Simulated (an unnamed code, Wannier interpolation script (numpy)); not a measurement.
# Strain and the Hall conductivities of LaSb

How sensitive is the Hall response of LaSb to the lattice?

Calculated with the unnamed code; LDA, plane waves, spinors with spin–orbit coupling; Wannier interpolation.

### 1. The starting structure

The structure is cubic, space group Fm-3m (No. 225). Conventional cell: a = 6.490 Å, b = 6.490 Å, c = 6.490 Å, α = 90.00°, β = 90.00°, γ = 90.00°. Nearest to La lie 6 Sb at 3.25 Å. Nearest to Sb lie 6 La at 3.25 Å. Farther neighbours are not listed.

The cell is taken from the Crystallography Open Database. 

### 2. Self-consistent run, the unnamed code

Without spin–orbit coupling the spin Hall conductivity of a non-magnetic crystal vanishes, so the run uses two-component states. It also sets the energy scale for the windows of the Wannier step. A path through the zone is solved too, as a test for the model.

Input file input.yaml:

```yaml
crystal:
  lattice:
    - [0.0, 3.245, 3.245]
    - [3.245, 0.0, 3.245]
    - [3.245, 3.245, 0.0]
  atoms:
    - { symbol: La, position: [0.0, 0.0, 0.0] }
    - { symbol: Sb, position: [0.5, 0.5, 0.5] }
kpoints:
  mp_grid: { grid: [6, 6, 6] }
  band_path:
    path:
      - [0.0, 0.0, 0.0]
      - [0.5, 0.0, 0.5]
      - [0.625, 0.25, 0.625]
      - [0.375, 0.375, 0.75]
      - [0.0, 0.0, 0.0]
      - [0.5, 0.5, 0.5]
    npoints: 15
scf:
  occupations: { method: fermi_dirac, width: 0.05 }
  n_extra_bands: 34
  max_iter: 120
hamiltonian:
  xc: lda
magnetization:
  noncollinear: true
  spin_orbit: true
output:
  write_bands: true
  eigenvalues: true
checkpoint:
  write: ck
```

Started as:

```sh
dft run input.yaml --threads 2 --pin off --max-ram 5120MiB --backend cpu --events-out ev --progress --plain --runs-dir out
```

Numbers of over 12 decimals in the logs are rounded to 6 here.

The program printed:

```text
scf.n_extra_bands = 34 over 26 filled bands (N_el = 26.0): the run solves 60 bands
Engine: dft, aarch64-unknown-linux-gnu
Pseudopotentials: kind: paw_fr
Pseudopotential: La, paw_fr, valence charge 11, recommended cutoff 420 eV (normal), La.paw#standard-fr
Pseudopotential: Sb, paw_fr, valence charge 15, recommended cutoff 420 eV (normal), Sb.paw#standard-fr
Functional definition: SPW92
[...]
k-point 0: bands = [... 22 lower, 9.7236, 9.7236, 9.7236, 9.7236, 10.5889, 10.5889, 10.5889, 10.5889, ... 30 higher]
  k-point 1: bands = [... 22 lower, 8.7740, 8.7740, 8.9801, 8.9801, 10.6644, 10.6644, 10.8677, 10.8677, ... 30 higher]
  k-point 2: bands = [... 22 lower, 7.9068, 7.9068, 8.1527, 8.1527, 10.8759, 10.8759, 11.1846, 11.1846, ... 30 higher]
  k-point 15: bands = [... 22 lower, 7.9670, 7.9670, 8.2582, 8.2582, 10.4691, 10.4691, 11.2171, 11.2171, ... 30 higher]
[key lines of the parts left out:]
SCF converged after 8 iterations
Magnetization: |M| = 0.0000 μB,  M = (+0.0000, +0.0000, +0.0000) μB
Free energy (F): -12421.911565 eV
Fermi energy:    9.359790 eV
```

Run time: 29 s. Hardware: 2 threads of Arm Neoverse V1, shared host; peak memory 0.64 GiB.

Read from the output:

```
Fermi energy : 9.360 eV
```

The run, held to time reversal, converged; its Fermi energy lies at 9.36 eV on this program's zero.

### 3. Overlaps and projections

Hall sums need up to millions of k-points, far too many to solve directly. Wannier functions carry the Hamiltonian from a coarse mesh to any point. States in the frozen window are kept exactly on the mesh, and the wide outer window gives the s and p orbitals states to project on.

Trial orbitals: La 6s, La 6p, La 5d, La 4f, Sb 5s and Sb 5p (40 spinor functions). The windows are counted from the Fermi energy of the run before: outer to 23.6 eV above it, frozen to 3.0 eV.

input.yaml, the sections that differ from step 2:

```yaml
kpoints:
  mp_grid: { grid: [6, 6, 6] }
checkpoint:
  read: ck
output:
  wannier:
    kmesh: [4, 4, 4]
    projections:
      - { species: La, l: s, shell: 6 }
      - { species: La, l: p, shell: 6 }
      - { species: La, l: d, shell: 5 }
      - { species: La, l: f, shell: 4 }
      - { species: Sb, l: s, shell: 5 }
      - { species: Sb, l: p, shell: 5 }
    seedname: w
    disentanglement:
      window: [0.22, 32.99]
      frozen_window: [0.22, 12.36]
      conv_tol: 1.0e-07
      mix: 1.0
    minimise: true
    conv_tol: 1.0e-05
    max_iter: 1500
    write_tb: true
# crystal, scf, hamiltonian, magnetization: as in step 2
```

The program printed:

```text
La: projections on atomic orbitals take those of the free atom [Kr 4d10] 4f0 5s2 5p6 5d1 6s2, of charge +0.00 (hamiltonian.pseudopotentials.projection_atoms); the dataset's partial waves leave at most 8.5e-6 of an orbital's norm unspanned inside its sphere
[...]
WARN: <dir> 724 periodic images of 722 elements of H(R) lie 4.88e-4 to 1.95e-3 Å beyond their element's nearest image, near the 9.77e-4 Å window within which an element is shared among its images; whether they share it moves the interpolated H(k) by 3.8e-2 eV (Frobenius norm, root mean square over the Brillouin zone); at the model's own mesh points H(k) does not change
[key lines of the parts left out:]
SCF converged after 2 iterations
Magnetization: |M| = 0.0000 μB,  M = (+0.0000, +0.0000, +0.0000) μB
Free energy (F): -12421.911565 eV
Fermi energy:    9.359788 eV
```

Elapsed: 38 s, on 2 threads; peak memory 0.75 GiB; 70 s of CPU time.

Numbers from this step:

- gauge-invariant spread: 44.63 Å²
- total spread: 55.11 Å²
- line searches of the spread: 67
- subspace iterations: 37
- mean miss of frozen states between mesh points: 0.006929 eV

The run warns that some states missed the solver's threshold; the test on the path below shows whether that reached the model.

### 4. Berry-phase sums

The spin Berry curvature peaks sharply where spin–orbit coupling splits states near the Fermi energy, so the sum is repeated on finer meshes, and a temperature smooths the occupation step.

A script picks the subspace from the projections, lowers the spread by a short descent, and takes spin and orbital operators from the orthonormalised projections. Pairs of states closer than 0.02 eV are damped in the spin and orbital sums (the key broadening serves the optics alone). Meshes are rounded to multiples of the Wannier mesh, and the results are averaged over the point group, which imposes its zeros and equalities. The tops of the windows are set anew from the energies on the Wannier mesh. 

Input file berry.in:

```
seed = w
model = projections
fermi_energy = 9.35979
temperature = 300
threads = 2
electrons = 8
meshes = 16 16 16  36 36 36  56 56 56
reduce_mesh = true
outer_window = 0.22 32.64
frozen_window = 0.22 12.36
subspace_iterations = 15
spread_steps = 150
start = atomic
broadening = 0.2
bands_file = bands.tsv
path = 0 0 0  0.5 0 0.5  0.625 0.25 0.625  0.375 0.375 0.75  0 0 0  0.5 0.5 0.5
check_window = 1.5
```

Started as:

```sh
python berry.py berry.in
```

The program printed:

```text
Wannier interpolation of Berry-phase quantities

 bands 92, functions 40, k-points 64 (4 4 4), neighbours 8
 states in the outer window: 66 to 72; frozen: 22 to 28
 subspace: Omega_I = 44.8514 A^2 after 15 iterations; least singular value of the projections 1.05e-01; spread descent 24 steps; share on the trial orbitals 0.9883
 total spread 76.4866 A^2
   n      centre (A)                     spread (A^2)
   1    0.0000    0.0000    0.0000     3.4574
   2    0.0000    0.0000    0.0000     3.4574
   3    0.0000    0.0000    0.0000     3.8658
   4    0.0000    0.0000    0.0000     3.8658
   5    0.0000    0.0000    0.0000     3.8658
   6    0.0000    0.0000    0.0000     3.8658
[...]
sums are averaged over 96 operations of the point group (48 with time reversal)
 Fermi level of the model for 8 electrons at 300 K: 9.4358 eV (+76 meV from the typed one)

 bands on the path within 1.5 eV of the Fermi level: miss against the run's own, r.m.s. 16.7 meV, largest 80 meV (904 levels)
 model ready after 10 s

 anomalous Hall conductivity at the Fermi level (S/cm)
   mesh            T = 0: yz          zx          xy    |  T: yz          zx          xy       seconds   points summed
   16   16   16          0.0         0.0         0.0  |         0.0         0.0         0.0       8.1      4096
   36   36   36          0.0         0.0         0.0  |         0.0         0.0         0.0       4.6      2240
   56   56   56          0.0         0.0         0.0  |         0.0         0.0         0.0      12.6      6656
 mesh 16 16 16: spin Hall z:xy x:yz y:zx    -106.7    -106.7    -106.7; orbital     131.4     131.4     131.4; Nernst   0.000   0.000   0.000
 mesh 36 36 36: spin Hall z:xy x:yz y:zx     -94.0     -94.0     -94.0; orbital     127.7     127.7     127.7; Nernst   0.000   0.000   0.000
 mesh 56 56 56: spin Hall z:xy x:yz y:zx     -99.1     -99.1     -99.1; orbital     128.6     128.6     128.6; Nernst   0.000   0.000   0.000
 largest part removed by the averaging on the shifted mesh 16 16 16 (noise of model and mesh): ahc 0, shc 5, ohc 12

 at the Fermi level, T = 300 K: states below 8.000, density of states 0.320 /eV a cell
[...]
plasma energies xx yy zz (eV):    1.584    1.584    1.584
[...]
spin Hall conductivity ((hbar/e) S/cm); rows current, columns field
   x         0.0        0.0        0.0
             0.0        0.0      -99.1
             0.0       99.1        0.0
   y         0.0        0.0       99.1
             0.0        0.0        0.0
           -99.1        0.0        0.0
   z         0.0      -99.1        0.0
            99.1        0.0        0.0
             0.0        0.0        0.0
 orbital (atom-centred) Hall conductivity ((hbar/e) S/cm); rows current, columns field
   x         0.0        0.0        0.0
             0.0        0.0      128.6
             0.0     -128.6        0.0
   y         0.0        0.0     -128.6
             0.0        0.0        0.0
           128.6        0.0        0.0
   z         0.0      128.6        0.0
          -128.6        0.0        0.0
             0.0        0.0        0.0
[...]
done after 36 s
```

It took 36 s on 2 threads; peak memory 0.43 GiB.

Counting electrons on the dense mesh moves the Fermi energy by +76 meV from the typed one; the mesh and smearing of the self-consistent run and the miss of the model all enter. All sums of the script use the moved value.

The model follows the run's bands within 1.5 eV of the Fermi energy to 17 meV r.m.s. and 80 meV at worst, inside the 50 and 400 meV that were set as limits.

On the meshes from coarse to fine the spin Hall component z:xy at 300 K reads -107, -94 and -99 (hbar/e) S/cm. The last step changes it by about 5 %.

T = 300 K, mesh [56, 56, 56]. Spin Hall conductivity, z:xy = x:yz = y:zx against shift of the Fermi energy, zero at the neutral filling:

```csv
shift of the Fermi energy (eV),"spin Hall conductivity, z:xy = x:yz = y:zx ((hbar/e) S/cm)"
-1.50,-112
-1.35,195
-1.20,342
-1.05,385
-0.95,378
-0.80,306
-0.65,153
-0.50,14.3
-0.35,-120
-0.20,-200
-0.05,-122
0.00,-99.1
0.05,-84.7
0.20,-74.5
0.35,-75.9
0.50,-68.9
0.65,-66.8
0.80,-69.5
0.95,-78.8
1.05,-91.7
1.20,-148
1.35,-210
1.50,-294
```

### 5. Self-consistent run, the unnamed code

The cell is changed (volume strain +0.030, counted from the unstrained cell), and the chain is run anew.

The cell differs from the one that the last finished run ended in (a 4.589 → 4.635 Å, b 4.589 → 4.635 Å, c 4.589 → 4.635 Å).

input.yaml, the sections that differ from step 3:

```yaml
crystal:
  lattice:
    - [0.0, 3.2771308, 3.2771308]
    - [3.2771308, 0.0, 3.2771308]
    - [3.2771308, 3.2771308, 0.0]
  atoms:
    - { symbol: La, position: [0.0, 0.0, 0.0] }
    - { symbol: Sb, position: [0.5, 0.5, 0.5] }
kpoints:
  mp_grid: { grid: [6, 6, 6] }
  band_path:
    path:
      - [0.0, 0.0, 0.0]
      - [0.5, 0.0, 0.5]
      - [0.625, 0.25, 0.625]
      - [0.375, 0.375, 0.75]
      - [0.0, 0.0, 0.0]
      - [0.5, 0.5, 0.5]
    npoints: 15
output:
  write_bands: true
  eigenvalues: true
checkpoint:
  write: ck
# scf, hamiltonian, magnetization: as in step 3
```

Started as:

```sh
dft run input.yaml --threads 2 --pin off --max-ram 5120MiB --backend cpu --events-out ev --progress --plain --runs-dir out
```

The program printed:

```text
[...]
Crystal: 2 atoms, lattice volume = 70.390 Å³
Basis set: ecut = 420 eV, 1363 PW (Γ)
Bands: 60, of which v1, the nominal top of the filled ones, is band 26 counted from 1 (25 counted from 0)
Symmetry: 48 space group operations + 48 with time reversal
[...]
k-points: 16 of 216
Projection manifold: j_resolved (fully-relativistic pseudo-atomic orbitals)
[...]
k-point 0: bands = [... 22 lower, 9.3430, 9.3430, 9.3430, 9.3430, 10.2279, 10.2279, 10.2279, 10.2279, ... 30 higher]
  k-point 1: bands = [... 22 lower, 8.4272, 8.4272, 8.6329, 8.6329, 10.2829, 10.2829, 10.4828, 10.4828, ... 30 higher]
  k-point 2: bands = [... 22 lower, 7.5905, 7.5905, 7.8338, 7.8338, 10.4708, 10.4708, 10.7441, 10.7441, ... 30 higher]
  k-point 15: bands = [... 22 lower, 7.6193, 7.6193, 7.9147, 7.9147, 10.0895, 10.0895, 10.7687, 10.7687, ... 30 higher]
[key lines of the parts left out:]
SCF converged after 8 iterations
Magnetization: |M| = 0.0000 μB,  M = (+0.0000, +0.0000, +0.0000) μB
Free energy (F): -12421.871948 eV
Fermi energy:    9.010010 eV
```

The job ended after 31 s (2 threads; peak memory 0.65 GiB; 62 s of CPU time).

Numbers from this step:

* Fermi energy: 9.010 eV

The run, held to time reversal, converged; its Fermi energy lies at 9.01 eV on this program's zero.

### 6. Wannier functions

The Wannier step is made anew for this run.

Trial orbitals: La 6s, La 6p, La 5d, La 4f, Sb 5s and Sb 5p (40 spinor functions). The windows are counted from the Fermi energy of the run before: outer to 23.2 eV above it, frozen to 3.0 eV.

input.yaml, the sections that differ from step 5:

```yaml
kpoints:
  mp_grid: { grid: [6, 6, 6] }
checkpoint:
  read: ck
output:
  wannier:
    kmesh: [4, 4, 4]
    projections:
      - { species: La, l: s, shell: 6 }
      - { species: La, l: p, shell: 6 }
      - { species: La, l: d, shell: 5 }
      - { species: La, l: f, shell: 4 }
      - { species: Sb, l: s, shell: 5 }
      - { species: Sb, l: p, shell: 5 }
    seedname: w
    disentanglement: { window: [-0.07, 32.18], frozen_window: [-0.07, 12.01] }
# crystal, scf, hamiltonian, magnetization: as in step 5
```

The program printed:

```text
[...]
Crystal: 2 atoms, lattice volume = 70.390 Å³
Basis set: ecut = 420 eV, 1363 PW (Γ)
Bands: 60, of which v1, the nominal top of the filled ones, is band 26 counted from 1 (25 counted from 0)
Symmetry: 48 space group operations + 48 with time reversal
[...]
k-points: 16 of 216
Projection manifold: j_resolved (fully-relativistic pseudo-atomic orbitals)
[...]
k-point 0: bands = [... 22 lower, 9.3430, 9.3430, 9.3430, 9.3430, 10.2279, 10.2279, 10.2279, 10.2279, ... 30 higher]
  k-point 1: bands = [... 22 lower, 8.4272, 8.4272, 8.6329, 8.6329, 10.2829, 10.2829, 10.4828, 10.4828, ... 30 higher]
  k-point 2: bands = [... 22 lower, 7.5905, 7.5905, 7.8338, 7.8338, 10.4708, 10.4708, 10.7441, 10.7441, ... 30 higher]
  k-point 15: bands = [... 22 lower, 7.6193, 7.6193, 7.9147, 7.9147, 10.0895, 10.0895, 10.7688, 10.7688, ... 30 higher]
[key lines of the parts left out:]
SCF converged after 2 iterations
Magnetization: |M| = 0.0000 μB,  M = (+0.0000, +0.0000, +0.0000) μB
Free energy (F): -12421.871948 eV
Fermi energy:    9.010017 eV
```

Elapsed: 30 s, on 2 threads; peak memory 0.76 GiB; 55 s of CPU time.

The run warns that some states missed the solver's threshold; the test on the path below shows whether that reached the model.

The run wrote the overlaps, projections and energies for the next step.

### 7. Berry-phase sums

The script again builds its own model from the overlaps and sums it.

Input file berry.in:

```
seed = w
model = projections
fermi_energy = 9.01001
temperature = 300
threads = 2
electrons = 8
meshes = 16 16 16  36 36 36  56 56 56
reduce_mesh = true
outer_window = -0.07 31.85
frozen_window = -0.07 12.01
subspace_iterations = 15
spread_steps = 150
start = atomic
l_leaves_out = 2  # p shells of the metals
broadening = 0.1
bands_file = bands.tsv
path = 0 0 0  0.5 0 0.5  0.625 0.25 0.625  0.375 0.375 0.75  0 0 0  0.5 0.5 0.5
check_window = 1.5
```

Started as:

```sh
python berry.py berry.in
```

The program printed:

```text
Wannier interpolation of Berry-phase quantities

 bands 92, functions 40, k-points 64 (4 4 4), neighbours 8
 states in the outer window: 66 to 72; frozen: 22 to 32
 subspace: Omega_I = 45.2227 A^2 after 15 iterations; least singular value of the projections 1.11e-01; spread descent 24 steps; share on the trial orbitals 0.9885
 total spread 77.2185 A^2
   n      centre (A)                     spread (A^2)
   1    0.0000    0.0000    0.0000     3.4884
   2    0.0000    0.0000    0.0000     3.4884
   3    0.0000    0.0000    0.0000     3.9273
   4    0.0000    0.0000    0.0000     3.9273
   5    0.0000    0.0000    0.0000     3.9274
   6    0.0000    0.0000    0.0000     3.9274
[...]
sums are averaged over 96 operations of the point group (48 with time reversal)
 Fermi level of the model for 8 electrons at 300 K: 9.0825 eV (+73 meV from the typed one)

 bands on the path within 1.5 eV of the Fermi level: miss against the run's own, r.m.s. 15.7 meV, largest 80 meV (942 levels)
 model ready after 10 s

 anomalous Hall conductivity at the Fermi level (S/cm)
   mesh            T = 0: yz          zx          xy    |  T: yz          zx          xy       seconds   points summed
   16   16   16          0.0         0.0         0.0  |         0.0         0.0         0.0       7.7      4096
   36   36   36          0.0         0.0         0.0  |         0.0         0.0         0.0       4.4      2240
   56   56   56          0.0         0.0         0.0  |         0.0         0.0         0.0      12.4      6656
 mesh 16 16 16: spin Hall z:xy x:yz y:zx     -72.4     -72.4     -72.4; orbital     123.1     123.1     123.1; Nernst   0.000   0.000   0.000
 mesh 36 36 36: spin Hall z:xy x:yz y:zx     -61.9     -61.9     -61.9; orbital     120.3     120.3     120.3; Nernst   0.000   0.000   0.000
 mesh 56 56 56: spin Hall z:xy x:yz y:zx     -63.9     -63.9     -63.9; orbital     120.6     120.6     120.6; Nernst   0.000   0.000   0.000
 largest part removed by the averaging on the shifted mesh 16 16 16 (noise of model and mesh): ahc 0, shc 3, ohc 12

 at the Fermi level, T = 300 K: states below 8.000, density of states 0.301 /eV a cell
[...]
plasma energies xx yy zz (eV):    1.504    1.504    1.504
[...]
spin Hall conductivity ((hbar/e) S/cm); rows current, columns field
   x         0.0        0.0        0.0
             0.0        0.0      -63.9
             0.0       63.9        0.0
   y         0.0        0.0       63.9
             0.0        0.0        0.0
           -63.9        0.0        0.0
   z         0.0      -63.9        0.0
            63.9        0.0        0.0
             0.0        0.0        0.0
 orbital (atom-centred) Hall conductivity ((hbar/e) S/cm); rows current, columns field
   x         0.0        0.0        0.0
             0.0        0.0      120.6
             0.0     -120.6        0.0
   y         0.0        0.0     -120.6
             0.0        0.0        0.0
           120.6        0.0        0.0
   z         0.0      120.6        0.0
          -120.6        0.0        0.0
             0.0        0.0        0.0
[...]
done after 35 s
```

Run time: 35 s. Hardware: 2 threads; peak memory 0.43 GiB; 62 s of CPU time.

Counting electrons on the dense mesh moves the Fermi energy by +73 meV from the typed one; the mesh and smearing of the self-consistent run and the miss of the model all enter. All sums of the script use the moved value.

The model follows the run's bands within 1.5 eV of the Fermi energy to 16 meV r.m.s. and 80 meV at worst, inside the 50 and 400 meV that were set as limits.

On the meshes from coarse to fine the spin Hall component z:xy at 300 K reads -72, -62 and -64 (hbar/e) S/cm. The last step changes it by about 3 %.

(Part 1 of 2 ends here.)

[Logs and program files are shortened in this print: banners, set-up blocks, solver, clock and traceback lines can be left out without a mark of their own.]

[Logs are printed without paths, hosts, clocks, repeated set-up lines and the standing remarks that a program may print on its own settings, such as how far it seeks lower states.]

[Hosts, paths, dates, database ids (printed as entryN), source tags and the programs' standing remarks are cut or masked in the printed files.]

[Where a cell is said to come from a database of computed structures, the database is the Materials Project.]

[Lattice constants of own cells that a recipe calls measured were typed without a cited source.]
